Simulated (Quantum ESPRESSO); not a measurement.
# Angle-resolved view of monolayer ScCl, part 8 of 12

Aim: the bands that angle-resolved photoemission would see on monolayer ScCl, and the vacuum level.

Quantum ESPRESSO 7.5; DFT, PBEsol, plane waves, ultrasoft GBRV pseudopotentials, scalar-relativistic.

So far, work function, upper face (eV): step 5 (planar potential and vacuum level) 4.49; step 9 (another cell) 4.66.

## 11. Before relaxation: bands

The bands are solved at chosen points on the fixed potential, and their plane-wave coefficients give each state's share by layer.

Input file bands.in:

```
&control
  calculation = 'bands'
  prefix = 'pes'
  outdir = './tmp'
  pseudo_dir = './pp'
  verbosity = 'high'
/
&system
  ibrav = 0
  nat = 4
  ntyp = 2
  ecutwfc = 40.0
  ecutrho = 200.0
  occupations = 'smearing'
  nbnd = 26
  smearing = 'fd'
  degauss = 0.00147
/
&electrons
  conv_thr = 2.4e-08
  mixing_beta = 0.3
  electron_maxstep = 120
  mixing_mode = 'local-TF'
  diago_full_acc = .true.
/
ATOMIC_SPECIES
Cl 35.4500 cl_pbesol_v1.4.uspp.F.UPF
Sc 44.9559 sc_pbesol_v1.uspp.F.UPF
CELL_PARAMETERS angstrom
 3.473000000 0.000000000 0.000000000
 -1.736500000 3.007706227 0.000000000
 0.000000000 0.000000000 20.801412000
ATOMIC_POSITIONS crystal
Cl 0.333333333 0.666666667 0.639447553
Sc 0.000000000 0.000000000 0.560393032
Sc 0.666666667 0.333333333 0.439606968
Cl 0.333333333 0.666666667 0.360552447
K_POINTS crystal
48
 0.33333333 0.33333333 0.00000000 1
 0.31666667 0.31666667 0.00000000 1
 0.30000000 0.30000000 0.00000000 1
 0.28333333 0.28333333 0.00000000 1
 0.26666667 0.26666667 0.00000000 1
 0.25000000 0.25000000 0.00000000 1
 ! [... 40 more points ...]
 0.36666667 0.26666667 0.00000000 1
 0.35000000 0.30000000 0.00000000 1
```

Started as:

```sh
$ OMP_NUM_THREADS=1 mpirun -n 4 pw.x -nk 4 -in bands.in > bands.out
```

Output:

```text
[banner, memory and clock lines left out]
Program PWSCF v.7.5 starts

          URL

     Atomic positions and unit cell read from directory:
     ./tmp/pes.save/

     Message from routine setup:
     using ibrav=0 with symmetry is DISCOURAGED, use correct ibrav instead

     G-vector sticks info

     bravais-lattice index     =            0
     lattice parameter (alat)  =       6.5630  a.u.
     unit-cell volume          =    1466.3229 (a.u.)^3
     number of atoms/cell      =            4
     number of atomic types    =            2
     number of electrons       =        36.00
     number of Kohn-Sham states=           26
     kinetic-energy cutoff     =      40.0000  Ry
     charge density cutoff     =     200.0000  Ry
     Exchange-correlation= SLA  PW   PSX  PSC
                           (   1   4  10   8   0   0   0)

     celldm(1)=   6.563019  celldm(2)=   0.000000  celldm(3)=   0.000000
     celldm(4)=   0.000000  celldm(5)=   0.000000  celldm(6)=   0.000000

     crystal axes: (cart. coord. in units of alat)
               a(1) = (   1.000000   0.000000   0.000000 )
               a(2) = (  -0.500000   0.866025   0.000000 )
               a(3) = (   0.000000   0.000000   5.989465 )

     reciprocal axes: (cart. coord. in units 2 pi/alat)
               b(1) = (  1.000000  0.577350 -0.000000 )
               b(2) = (  0.000000  1.154701  0.000000 )
               b(3) = (  0.000000 -0.000000  0.166960 )

     PseudoPot. # 1 for Cl read from file:
     ./pp/cl_pbesol_v1.4.uspp.F.UPF
     Pseudo is Ultrasoft + core correction, Zval =  7.0
     Generated by new atomic code, or converted to UPF format
     Using radial grid of  909 points,  6 beta functions with:
                l(1) =   0
                l(2) =   0
                l(3) =   1
                l(4) =   1
                l(5) =   2
                l(6) =   2
     Q(r) pseudized with  8 coefficients,  rinner =    1.300   1.300   1.300
                                                       1.300   1.300

     PseudoPot. # 2 for Sc read from file:
     ./pp/sc_pbesol_v1.uspp.F.UPF
     Pseudo is Ultrasoft + core correction, Zval = 11.0
     Generated by new atomic code, or converted to UPF format
     Using radial grid of  849 points,  6 beta functions with:
                l(1) =   0
                l(2) =   0
                l(3) =   1
                l(4) =   1
                l(5) =   2
                l(6) =   2
     Q(r) pseudized with  6 coefficients,  rinner =    1.200   1.200   1.200
                                                       1.200   1.200

     atomic species   valence    mass     pseudopotential
     Cl                7.00    35.45000     Cl( 1.00)
     Sc               11.00    44.95590     Sc( 1.00)

     12 Sym. Ops., with inversion, found ( 6 have fractional translation)

                                    s                        frac. trans.

      isym =  1     identity

 cryst.   s( 1) = (     1          0          0      )
                  (     0          1          0      )
                  (     0          0          1      )

 cart.    s( 1) = (  1.0000000  0.0000000  0.0000000 )
                  (  0.0000000  1.0000000  0.0000000 )
                  (  0.0000000  0.0000000  1.0000000 )

      isym =  2     180 deg rotation - cart. axis [1,0,0]

 cryst.   s( 2) = (     1          0          0      )    f =(  0.3333333 )
                  (    -1         -1          0      )       ( -0.3333333 )
                  (     0          0         -1      )       ( -0.0000000 )

 cart.    s( 2) = (  1.0000000  0.0000000  0.0000000 )    f =(  0.5000000 )
                  (  0.0000000 -1.0000000  0.0000000 )       ( -0.2886751 )
                  (  0.0000000  0.0000000 -1.0000000 )       ( -0.0000000 )

      isym =  3     120 deg rotation - cryst. axis [0,0,1]

 cryst.   s( 3) = (     0          1          0      )
                  (    -1         -1          0      )
                  (     0          0          1      )

 cart.    s( 3) = ( -0.5000000 -0.8660254  0.0000000 )
                  (  0.8660254 -0.5000000  0.0000000 )
                  (  0.0000000  0.0000000  1.0000000 )

      isym =  4     120 deg rotation - cryst. axis [0,0,-1]

 cryst.   s( 4) = (    -1         -1          0      )
                  (     1          0          0      )
                  (     0          0          1      )

 cart.    s( 4) = ( -0.5000000  0.8660254  0.0000000 )
                  ( -0.8660254 -0.5000000  0.0000000 )
                  (  0.0000000  0.0000000  1.0000000 )

      isym =  5     180 deg rotation - cryst. axis [0,1,0]

 cryst.   s( 5) = (    -1         -1          0      )    f =(  0.3333333 )
                  (     0          1          0      )       ( -0.3333333 )
                  (     0          0         -1      )       ( -0.0000000 )

 cart.    s( 5) = ( -0.5000000 -0.8660254  0.0000000 )    f =(  0.5000000 )
                  ( -0.8660254  0.5000000  0.0000000 )       ( -0.2886751 )
                  (  0.0000000  0.0000000 -1.0000000 )       ( -0.0000000 )

      isym =  6     180 deg rotation - cryst. axis [1,1,0]

 cryst.   s( 6) = (     0          1          0      )    f =(  0.3333333 )
                  (     1          0          0      )       ( -0.3333333 )
                  (     0          0         -1      )       ( -0.0000000 )

 cart.    s( 6) = ( -0.5000000  0.8660254  0.0000000 )    f =(  0.5000000 )
                  (  0.8660254  0.5000000  0.0000000 )       ( -0.2886751 )
                  (  0.0000000  0.0000000 -1.0000000 )       ( -0.0000000 )

      isym =  7     inversion

 cryst.   s( 7) = (    -1          0          0      )    f =(  0.3333333 )
                  (     0         -1          0      )       ( -0.3333333 )
                  (     0          0         -1      )       ( -0.0000000 )

 cart.    s( 7) = ( -1.0000000  0.0000000  0.0000000 )    f =(  0.5000000 )
                  (  0.0000000 -1.0000000  0.0000000 )       ( -0.2886751 )
                  (  0.0000000  0.0000000 -1.0000000 )       ( -0.0000000 )

      isym =  8     inv. 180 deg rotation - cart. axis [1,0,0]

 cryst.   s( 8) = (    -1          0          0      )
                  (     1          1          0      )
                  (     0          0          1      )

 cart.    s( 8) = ( -1.0000000  0.0000000  0.0000000 )
                  (  0.0000000  1.0000000  0.0000000 )
                  (  0.0000000  0.0000000  1.0000000 )

      isym =  9     inv. 120 deg rotation - cryst. axis [0,0,1]

 cryst.   s( 9) = (     0         -1          0      )    f =(  0.3333333 )
                  (     1          1          0      )       ( -0.3333333 )
[...]
k(    3) = (   0.3000000   0.5196152   0.0000000), wk =   0.0416667
        k(    4) = (   0.2833333   0.4907477   0.0000000), wk =   0.0416667
        k(    5) = (   0.2666667   0.4618802   0.0000000), wk =   0.0416667
        k(    6) = (   0.2500000   0.4330127   0.0000000), wk =   0.0416667
        k(    7) = (   0.2333333   0.4041452   0.0000000), wk =   0.0416667
        k(    8) = (   0.2166667   0.3752777   0.0000000), wk =   0.0416667
        k(    9) = (   0.2000000   0.3464102   0.0000000), wk =   0.0416667
        k(   10) = (   0.1833333   0.3175426   0.0000000), wk =   0.0416667
        k(   11) = (   0.1666667   0.2886751   0.0000000), wk =   0.0416667
        k(   12) = (   0.1500000   0.2598076   0.0000000), wk =   0.0416667
        k(   13) = (   0.1333333   0.2309401   0.0000000), wk =   0.0416667
        k(   14) = (   0.1166667   0.2020726   0.0000000), wk =   0.0416667
        k(   15) = (   0.1000000   0.1732051   0.0000000), wk =   0.0416667
        k(   16) = (   0.0833333   0.1443376   0.0000000), wk =   0.0416667
[...]
cryst. coord.
[...]
k(   41) = (   0.4666667   0.0666667   0.0000000), wk =   0.0416667
        k(   42) = (   0.4500000   0.1000000   0.0000000), wk =   0.0416667
        k(   43) = (   0.4333333   0.1333333   0.0000000), wk =   0.0416667
        k(   44) = (   0.4166667   0.1666667   0.0000000), wk =   0.0416667
        k(   45) = (   0.4000000   0.2000000   0.0000000), wk =   0.0416667
        k(   46) = (   0.3833333   0.2333333   0.0000000), wk =   0.0416667
        k(   47) = (   0.3666667   0.2666667   0.0000000), wk =   0.0416667
        k(   48) = (   0.3500000   0.3000000   0.0000000), wk =   0.0416667

     Dense  grid:    70095 G-vectors     FFT dimensions: (  30,  30, 180)

     Smooth grid:    50109 G-vectors     FFT dimensions: (  27,  27, 160)

     Dynamical RAM for                 wfc:       2.49 MB

     Dynamical RAM for     wfc (w. buffer):       2.49 MB

     Dynamical RAM for           str. fact:       2.14 MB

     Dynamical RAM for           local pot:       0.00 MB

     Dynamical RAM for          nlocal pot:       6.88 MB

     Dynamical RAM for                qrad:       2.27 MB

     Dynamical RAM for          rho,v,vnew:       6.92 MB

     Dynamical RAM for           G-vectors:       4.39 MB

     Dynamical RAM for          h,s,v(r/c):       0.12 MB

     Dynamical RAM for          <psi|beta>:       0.03 MB

     Dynamical RAM for                 psi:       4.97 MB

     Dynamical RAM for                hpsi:       4.97 MB

     Dynamical RAM for                spsi:       4.97 MB

     Dynamical RAM for      wfcinit/wfcrot:       4.99 MB

     Dynamical RAM for           addusdens:      51.07 MB

     Check: negative core charge=   -0.000002

     The potential is recalculated from file :
     ./tmp/pes.save/charge-density

     negative rho (up, down):  3.079E-02 0.000E+00
     Starting wfcs are   34 randomized atomic wfcs

     Band Structure Calculation
     Davidson diagonalization with overlap

     Computing kpt #:     1  of    12 on this pool

     Computing kpt #:     2  of    12 on this pool

     Computing kpt #:     3  of    12 on this pool

     Computing kpt #:     4  of    12 on this pool

     Computing kpt #:     5  of    12 on this pool

     Computing kpt #:     6  of    12 on this pool

     Computing kpt #:     7  of    12 on this pool

     Computing kpt #:     8  of    12 on this pool

     Computing kpt #:     9  of    12 on this pool

     Computing kpt #:    10  of    12 on this pool

     Computing kpt #:    11  of    12 on this pool

     Computing kpt #:    12  of    12 on this pool

     ethr =  6.67E-11,  avg # of iterations = 54.1

     End of band structure calculation

          k = 0.3333 0.5774 0.0000 (  6276 PWs)   bands (ev):

   -48.9628 -48.9628 -27.7967 -27.7794 -27.7794 -27.7217 -27.6316 -27.6316
   -15.6535 -15.6522  -5.0955  -5.0955  -4.8596  -4.8596  -4.2660  -4.2263
     0.1238   0.4258   0.4258   2.6397   2.6397   2.9077   3.3960   3.3960
     3.5707   4.4251

          k = 0.3167 0.5485 0.0000 (  6260 PWs)   bands (ev):

   -48.9639 -48.9618 -27.7996 -27.7815 -27.7753 -27.7190 -27.6359 -27.6276
   -15.6558 -15.6546  -5.1378  -5.1331  -4.8126  -4.7968  -4.2686  -4.2290
     0.1106   0.4064   0.4471   2.6012   2.6382   2.8997   3.3646   3.4551
     3.5944   4.4072

          k = 0.3000 0.5196 0.0000 (  6245 PWs)   bands (ev):

   -48.9653 -48.9609 -27.8037 -27.7857 -27.7678 -27.7120 -27.6407 -27.6235
   -15.6633 -15.6623  -5.1977  -5.1977  -4.7079  -4.6847  -4.2771  -4.2371
     0.0631   0.4045   0.4632   2.5440   2.6161   2.8553   3.3104   3.5720
     3.6547   4.3569

          k = 0.2833 0.4907 0.0000 (  6259 PWs)   bands (ev):

   -48.9669 -48.9602 -27.8063 -27.7901 -27.7598 -27.7028 -27.6458 -27.6195
   -15.6766 -15.6759  -5.2471  -5.2391  -4.5866  -4.5595  -4.2928  -4.2504
    -0.0192   0.4247   0.4731   2.4923   2.5798   2.7889   3.2419   3.6963
     3.7282   4.2830

          k = 0.2667 0.4619 0.0000 (  6253 PWs)   bands (ev):

   -48.9688 -48.9597 -27.8065 -27.7932 -27.7521 -27.6925 -27.6508 -27.6156
   -15.6959 -15.6955  -5.2705  -5.2532  -4.4589  -4.4331  -4.3167  -4.2664
    -0.1263   0.4624   0.4767   2.4510   2.5368   2.7167   3.1652   3.7914
     3.7926   4.1962

          k = 0.2500 0.4330 0.0000 (  6273 PWs)   bands (ev):

   -48.9709 -48.9595 -27.8044 -27.7943 -27.7452 -27.6819 -27.6554 -27.6120
[...]
3.8355   4.1073

          k = 0.2333 0.4041 0.0000 (  6289 PWs)   bands (ev):

[...]
3.8282   4.0217

          k = 0.2167 0.3753 0.0000 (  6281 PWs)   bands (ev):

[...]
3.7819   3.9344

          k = 0.2000 0.3464 0.0000 (  6267 PWs)   bands (ev):

[...]
3.6952   3.8472

          k = 0.1833 0.3175 0.0000 (  6267 PWs)   bands (ev):

[...]
3.5794   3.7806

          k = 0.1667 0.2887 0.0000 (  6281 PWs)   bands (ev):

[...]
3.4483   3.7414

          k = 0.1500 0.2598 0.0000 (  6279 PWs)   bands (ev):

[...]
3.3149   3.7203

          k = 0.1333 0.2309 0.0000 (  6271 PWs)   bands (ev):

[...]
3.1893   3.7089

          k = 0.1167 0.2021 0.0000 (  6273 PWs)   bands (ev):

[...]
3.0791   3.7018

          k = 0.1000 0.1732 0.0000 (  6289 PWs)   bands (ev):

[...]
k = 0.0833 0.1443 0.0000 (  6313 PWs)   bands (ev):

[...]
k = 0.4667 0.3464 0.0000 (  6242 PWs)   bands (ev):

[...]
3.8881   4.0533

          k = 0.4500 0.3753 0.0000 (  6250 PWs)   bands (ev):

[...]
3.8677   4.0739

          k = 0.4333 0.4041 0.0000 (  6222 PWs)   bands (ev):

[...]
3.8366   4.1062

          k = 0.4167 0.4330 0.0000 (  6238 PWs)   bands (ev):

[...]
3.7952   4.1542

          k = 0.4000 0.4619 0.0000 (  6234 PWs)   bands (ev):

[...]
3.7452   4.2177

          k = 0.3833 0.4907 0.0000 (  6232 PWs)   bands (ev):

[...]
-15.6691 -15.6685  -5.3226  -5.3199  -4.5263  -4.5096  -4.2807  -4.2457
     0.0736   0.3468   0.4610   2.3005   2.5546   3.1172   3.4229   3.5503
     3.6904   4.2898

          k = 0.3667 0.5196 0.0000 (  6252 PWs)   bands (ev):

   -48.9650 -48.9611 -27.8072 -27.7867 -27.7655 -27.7114 -27.6389 -27.6252
   -15.6611 -15.6601  -5.2309  -5.2287  -4.6802  -4.6618  -4.2737  -4.2356
     0.0967   0.3742   0.4609   2.4643   2.5885   3.0104   3.4113   3.4741
     3.6361   4.3580

          k = 0.3500 0.5485 0.0000 (  6262 PWs)   bands (ev):

   -48.9638 -48.9618 -27.8003 -27.7814 -27.7751 -27.7189 -27.6355 -27.6280
   -15.6555 -15.6543  -5.1443  -5.1390  -4.8066  -4.7920  -4.2682  -4.2288
     0.1153   0.4010   0.4478   2.5961   2.6204   2.9311   3.4056   3.4130
     3.5909   4.4072

     XML data file, pseudopotentials, collected wavefunctions

                                        0.00s GPU  (     577 calls)
```

Run time: 29 s. Hardware: 4 MPI ranks of Intel Xeon 6975P-C (Granite Rapids), shared host.

A(k,E), total over k along the path and E. Zero: Fermi level.

Ten even steps from '0' (0.0 eV⁻¹) to '9' (6.1 eV⁻¹), each cell a mean:
```
863114541222222222379843456777
544433346555555578841000000245
445788877787878753322222223454
000000123467877554321100022100
000000012210001221001222210000
000012220000000002221000000000
655543222222222222234554455556
222200000000000000000133333322
000122100000000000012200000000
000000122210001122210000000000
000000000012221100000000000000
000000000000000000000000000000
000000000000000000000000000000
000000001348985321000000000000
000002454663236644555544310000
444564115200000252001233477444
467656883100000127855443333764
964455323444344433353000000159
012110000001111000003554555410
000000000000000000000000000000
000000000000000000000000000000
000000000000000000000000000000
```
Columns: k along the path (Å⁻¹) from 0 to 2.85; rows upwards: E (eV) from -7.7 to 3.12.

Peaks of A(k,E) at the labelled points: for each region the eleven nearest the zero at most, each over 6 % of that point's highest, and the highest may be left out; weight and spread sum the levels within three half widths or 0.3 eV, so near peaks share levels. Peaks of the spectral function, the first 40 of 80 rows:

```tsv
point	weight on	E (eV)	A (1/eV)	weight near the peak	rms spread of levels (eV)
K	total	-5.58	8.837	4	0.118
K	total	-5.34	8.899	4	0.118
K	total	-4.72	7.637	2	0.02
K	total	-0.36	4.522	1	0
K	total	-0.06	8.241	3	0.142
K	total	2.16	8.423	3	0.126
K	total	2.42	4.922	3	0.126
K	total	2.92	8.861	3	0.082
K	total	3.08	5.591	3	0.082
K	top	-5.58	4.333	1.966	0.118
K	top	-5.34	4.375	1.966	0.118
K	top	-4.72	3.582	0.937	0.02
K	top	-0.36	0.394	0.084	0
K	top	-0.06	0.809	0.28	0.139
K	top	2.16	2.212	0.714	0.116
K	top	2.42	0.953	0.714	0.116
K	top	2.92	1.933	0.636	0.081
K	top	3.08	1.137	0.636	0.081
K	middle	-4.74	0.475	0.126	0.02
K	middle	-0.36	3.734	0.831	0
K	middle	-0.06	6.623	2.44	0.143
K	middle	2.16	3.999	1.573	0.132
K	middle	2.42	3.017	1.573	0.132
K	middle	2.92	4.995	1.728	0.083
K	middle	3.08	3.317	1.728	0.083
Γ	total	-5.8	4.23	1	0
Γ	total	-5.48	4.219	1	0
Γ	total	-3.66	15.44	4	0.014
Γ	total	-1.94	4.034	1	0
Γ	total	0.04	4.056	1	0
Γ	total	1.44	9.049	3	0.077
Γ	total	1.58	6.175	3	0.077
Γ	total	1.92	8.891	2	0
Γ	total	2.24	8.607	2	0
Γ	total	3.16	4.1	1	0
Γ	top	-5.8	1.65	0.387	0
Γ	top	-5.48	1.866	0.446	0
Γ	top	-3.66	7.488	1.942	0.014
Γ	top	-1.94	0.635	0.154	0
Γ	top	0.04	0.832	0.205	0
```

Levels are drawn here with a half width of 0.08 eV, so heights of A(k,E) don't compare between steps with other widths.

(Continued in part 9 of 12.)

[Logs are printed without paths, hosts, clocks, repeated set-up lines and the standing remarks that a program may print on its own settings, such as how far it seeks lower states.]

[Hosts, paths, dates, database ids (printed as entryN), source tags and the programs' standing remarks are cut or masked in the printed files.]

[Maps of the electrostatic potential energy from the unnamed code leave out the sawtooth potential of an applied field or a dipole correction, so their vacuum need not be flat; work functions include it.]
